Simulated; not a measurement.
## Zn (P6_3/mmc, 2 atoms in the cell): free strain along b against strain, fitted and tested on a withheld row

The database entry behind the starting cell differs from later determinations by our own check (about 0.3 % long), so it need not match the best structure at ambient conditions.

System: Zn (P6_3/mmc, 2 atoms in the cell), 2 Zn in the cell. From the study “Zn (P6_3/mmc, 2 atoms in the cell) under uniaxial strain along c”.

Method: DFT LDA, scalar-relativistic, plane waves, PAW; PAW set soft_1. Settings shared by all rows: cutoff 420 eV. The PAW files were made for PBE; the program adapts parts of them to the functional of the run, but their partial waves stay those of PBE, an approximation that was not tested in this session. Only the zone centre was solved, so an instability at another wavevector cannot show here.

Stress is positive in compression; energies are extrapolated to zero smearing, and E0 is that at rest; the edges not held and the atoms are relaxed in each cell; all runs use 18×18×10 k points and Methfessel-Paxton smearing of 0.2 eV.

Computed values, one withheld:

```csv
strain (%),free strain along b (%)
-4,1.040
-3,0.602
-2,?
-1,0.148
0,0.000
1,-0.130
2,-0.241
3,-0.340
4,-0.461
```

Fit the rows given and predict the free strain along b at strain = -2 %.

**Law.** A free edge answers a strain in proportion at first, so a cubic holds the ratio and its change. In symbols, y = c0 + c1 x + c2 x² + c3 x³, both in %, with free strain along b in %.

**Fit.** Least squares on 8 rows gives c0 = -0.015151, c1 = -0.12847, c2 = 0.018307 and c3 = -0.0036299.

```csv
strain (%),computed,fit,computed − fit
-4,1.040,1.0240,0.0160
-3,0.602,0.6330,-0.0310
-1,0.148,0.1353,0.0127
0,0.000,-0.0152,0.0152
1,-0.130,-0.1289,-0.0011
2,-0.241,-0.2279,-0.0131
3,-0.340,-0.3338,-0.0062
4,-0.461,-0.4684,0.0074
```

At zero strain the ratio is −c1 = 0.128, the Poisson ratio for this pair of directions.

**Prediction.** At strain = -2 % the law predicts 0.3441 %. The computed value is 0.341 %, 0.0031 below the prediction (0.9 % of it). The row lies between fitted rows, so this is an interpolation. The miss is smaller than the rms residual of the fit, 0.0153.

Wall times in the study that this comes from, which may hold more runs than are used here (LDA, Zn, 2 atoms, cutoff 420 eV), all on 4 threads of Arm Neoverse V2, shared host:

| run | k-mesh | runs | wall time |
| --- | --- | --- | --- |
| cell relaxation | 9×9×4 | 1 | 1.7 s |
| cell relaxation | 18×18×10 | 10 | 4.7 to 14 s each |
| DFPT phonons | 18×18×10 | 9 | 15 to 17 s each |

[Logs are printed without paths, hosts, clocks, repeated set-up lines and the standing remarks that a program may print on its own settings, such as how far it seeks lower states.]

[Hosts, paths, dates, database ids (printed as entryN), source tags and the programs' standing remarks are cut or masked in the printed files.]
